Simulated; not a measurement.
# Formation energy and levels of the vacancy V_Al in Al2O3 (R-3c), part 3 of 3

Charge states of V_Al in Al2O3 (R-3c), set against the band edges. Model: a cell of 80 host atoms with 1 Al taken out.

Place-levels on PBEsol runs: charge-transition levels and formation energies with image-charge correction and potential alignment at the atomic sites; PAW set soft_1.

So far. Step 3 (place-levels, PBEsol): Under PBEsol the gap is 6.04 eV, (+1/0) 0.00 (with band filling), (0/−1) 0.57, (−1/−2) 1.16, (−2/−3) 1.80 eV.

### Step 4. Placing the levels, r2SCAN

Level of this step: place-levels on r2SCAN runs: charge-transition levels and formation energies with image-charge correction and potential alignment at the atomic sites; PAW set soft_1.

r2SCAN on the same structure is run to see how far the result rests on the functional, though not on the errors that semilocal functionals share; the sampling changes too, to one point at (¼, ¼, ¼), so differences hold both changes.

Contents of qm3.r2scan/input.yaml:

```yaml
crystal:
  checkpoint: "../qm3.relax.run"
  host: checkpoint
total_charge: -3
basis:
  ecutwfc: 500
  xc_grid: 2
hamiltonian:
  xc: r2scan
  pseudopotentials: { kind: paw, paw: { folder: soft_1 } }
kpoints:
  mp_grid: { grid: [1, 1, 1], shift: [0.25, 0.25, 0.25] }
scf:
  occupations: { method: fermi_dirac, width: 0.01 }
  max_iter: 100
output:
  forces: true
  eigenvalues: true
  charged_corrections:
    epsilon: [3.29, 3.29, 3.26]
    static_epsilon: [9.66, 9.66, 11.75]
    defect_position: [0.426023, 0.426023, 0.426023]
checkpoint:
  write: "../qm3.r2scan.run"
  compress: false
  write_wavefunctions: false
  write_every: 100000
```

Elapsed: 31 s, on 4 threads of Intel Xeon Platinum 8259CL at 2.50GHz (Skylake/Cascade Lake), shared host; peak memory 1.8 GiB.

Contents of levels.r2scan.yaml:

```yaml
host:
  run: host.r2scan.run
  levels_from: { run: edges.r2scan.run }
states: [qm3.r2scan.run, qm2_M1.r2scan.run, qm1.r2scan.run, qm1_M2.r2scan.run, q0_M1.r2scan.run, q0_M3.r2scan.run, qp1.r2scan.run, qp1_M2.r2scan.run]
geometry_from:
  qm3.r2scan.run: qm3.relax.run
  qm2_M1.r2scan.run: qm2_M1.relax.run
  qm1.r2scan.run: qm1.relax.run
  qm1_M2.r2scan.run: qm1_M2.relax.run
  q0_M1.r2scan.run: q0_M1.relax.run
  q0_M3.r2scan.run: q0_M3.relax.run
  qp1.r2scan.run: qp1.relax_smeared.run
  qp1_M2.r2scan.run: qp1_M2.relax.run
  host.r2scan.run: host.relax.run
chemical_potentials:
  Al:
    energy: -540.418346
    dataset: <sha256 of the dataset>
```

The run is started by

```bash
$ dft place-levels levels.r2scan.yaml -- --threads 4 --pin off --max-ram 7536MiB
```

Numbers of over 12 decimals in the logs are rounded to 6 here.

Log:

```text
(+1/0) 0.188 eV above the valence edge, 6.843 eV under the conduction edge
(0/-1) 0.728 eV above the valence edge, 6.303 eV under the conduction edge
(-1/-2) 1.421 eV above the valence edge, 5.609 eV under the conduction edge
(-2/-3) 1.911 eV above the valence edge, 5.119 eV under the conduction edge
formation energy of charge +1: +12.817 eV with the Fermi level at the valence edge
formation energy of charge 0: +13.005 eV with the Fermi level at the valence edge
formation energy of charge -1: +13.732 eV with the Fermi level at the valence edge
formation energy of charge -2: +15.154 eV with the Fermi level at the valence edge
formation energy of charge -3: +17.065 eV with the Fermi level at the valence edge
  edges by r2scan of host.levels_from (edges.r2scan.run), its mesh sampled to repeats of 33.41 Å (the valence edge +0.057 eV and the conduction edge -0.290 eV from those of the host's own run), gap 7.031 eV; the host is sampled to repeats of 9.55 Å
[... the lines on each state left out ...]
```

The job ended after 1 s (4 threads).

Under r2SCAN the gap is 7.03 eV, (+1/0) 0.19, (0/−1) 0.73, (−1/−2) 1.42, (−2/−3) 1.91 eV; the stage before (PBEsol, at other k-points) gave a gap of 6.04 eV and levels within 0.26 eV of these.

### Step 5. A changed set-up

A choice is tested by changing it alone.

levels.try1.yaml is levels.point.yaml with these lines changed:

```diff
-epsilon: [3.29, 3.29, 3.26]
-static_epsilon: [9.66, 9.66, 11.75]
+epsilon: 4.36
+static_epsilon: 13.71
```

The run is started by

```bash
$ dft place-levels levels.try1.yaml -- --threads 4 --pin off --max-ram 7536MiB
```

Log:

```text
(+1/0) 0.005 eV above the valence edge, 6.033 eV under the conduction edge
(0/-1) 0.529 eV above the valence edge, 5.509 eV under the conduction edge
(-1/-2) 1.046 eV above the valence edge, 4.992 eV under the conduction edge
(-2/-3) 1.603 eV above the valence edge, 4.436 eV under the conduction edge
formation energy of charge +1: +12.379 eV with the Fermi level at the valence edge
formation energy of charge 0: +12.385 eV with the Fermi level at the valence edge
formation energy of charge -1: +12.913 eV with the Fermi level at the valence edge
formation energy of charge -2: +13.960 eV with the Fermi level at the valence edge
formation energy of charge -3: +15.563 eV with the Fermi level at the valence edge
vertical -3 to 0: no energy, since no alignment is typed
vertical -1 to 0: no energy, since no alignment is typed
vertical -1 to 0: no energy, since no alignment is typed
vertical +1 to 0: no energy, since no alignment is typed
vertical +1 to 0: no energy, since no alignment is typed
  edges by pbesol, gap 6.038 eV; the host is sampled to repeats of 19.09 Å
[... the lines on each state left out ...]
```

The job ended after 1.6 s (4 threads of Intel Xeon Platinum 8259CL at 2.50GHz (Skylake/Cascade Lake), shared host).

The change: single dielectric constants in place of the tensors, a third over their means.

Levels in eV above the valence top; the changed ones are not the defect's:

```
           gap (eV)  (+1/0)  (0/−1)  (−1/−2)  (−2/−3)
  changed      6.04    0.01    0.53     1.05     1.60
as set up      6.04    0.00    0.57     1.16     1.80
```

The largest shift is 0.19 eV, band-filling terms included.

### Step 6. The ladder

Levels between neighbouring charges, in eV above each run's own valence top:

```
                                        gap (eV)  (+1/0)  (0/−1)  (−1/−2)  (−2/−3)  CPU time a state at this stage (restarts are quicker than cold starts)
            PBEsol, 2×2×2 shifted mesh      6.04    0.00    0.57     1.16     1.80                                                                 7.6 min
r2SCAN on PBEsol structures, (¼, ¼, ¼)      7.03    0.19    0.73     1.42     1.91                                                                 6.1 min
```

### Step 7. Results

- gap of the host: 6.04 eV (PBEsol)
- level (plus 1/0): 0.00 eV above the valence top (-0.03 eV above the valence top without the band-filling term)
- level (0/minus 1): 0.57 eV above the valence top
- level (minus 1/minus 2): 1.16 eV above the valence top
- level (minus 2/minus 3): 1.80 eV above the valence top
- lowest of the charges placed, just above the valence top (0.02 eV): 0
- lowest of the charges placed, just below the conduction bottom (0.02 eV): −3
- lowest formation energy at mid-gap of the charges run, Al-rich: 6.85 eV
- lowest formation energy at mid-gap of the charges run, O-rich: -0.88 eV

Of the charges placed (−3, −2, −1, 0 and +1), the lowest changes at 0.57 eV (0/−1), 1.16 eV (−1/−2) and 1.80 eV (−2/−3) above the valence top, in a gap of 6.04 eV. Charges below −3 were not placed, so these runs say nothing of levels that involve them. States placed: +1 at 2 μB and 0 μB; 0 at 3 μB and 1 μB; −1 at 2 μB and 0 μB; −2 at 1 μB; −3 at 0 μB. Other spin states or structures, where not listed, weren't placed. The program finds carriers beyond a band edge of the host and adds a band-filling term at charge +1 (-0.03 eV); steps to such a charge show no bound level, and a defect level inside a band would be read the same way. Corrections reach 2.9 eV, so the cell is small for these charges and their levels are rough. What this leaves open: PBEsol makes the gap too small and tends to spread out bound carriers; where a gas molecule sets a chemical potential or the host's formation energy, its binding is uncorrected; force components of up to 0.21 eV/Å remain in a run at the final settings.

Calculation against experiment:

```
                                                                                                 quantity  measured           PBEsol           r2SCAN
band gap (least gap of the host; the measured gap is an optical one, which needn't be the least gap) (eV)       8.7  6.04 (-2.66 eV)  7.03 (-1.67 eV)
```

Measured values from pmc:5906618 (2018).

**Verdict.** For the band gap, of the levels listed nearest comes r2SCAN (-1.67 eV, a clear miss) and farthest PBEsol (-2.66 eV, a clear miss). Local and semilocal functionals usually give gaps below the measured ones. An optical gap can lie under the band gap by the exciton's binding. Zero-point and thermal motion shift the measured gap.

[Logs are printed without paths, hosts, clocks, repeated set-up lines and the standing remarks that a program may print on its own settings, such as how far it seeks lower states.]

[Hosts, paths, dates, database ids (printed as entryN), source tags and the programs' standing remarks are cut or masked in the printed files.]

[Where a table of states has a column of steps, it counts the stored structures, which are thinned; the runs took as many ionic steps or more.]

[A defect's name tells the site on which it was built; relaxed atoms can leave that site.]

[For some hosts the program warned that the k-mesh of the response run may be too coarse for force constants and the static dielectric constant; such warnings are not shown here.]
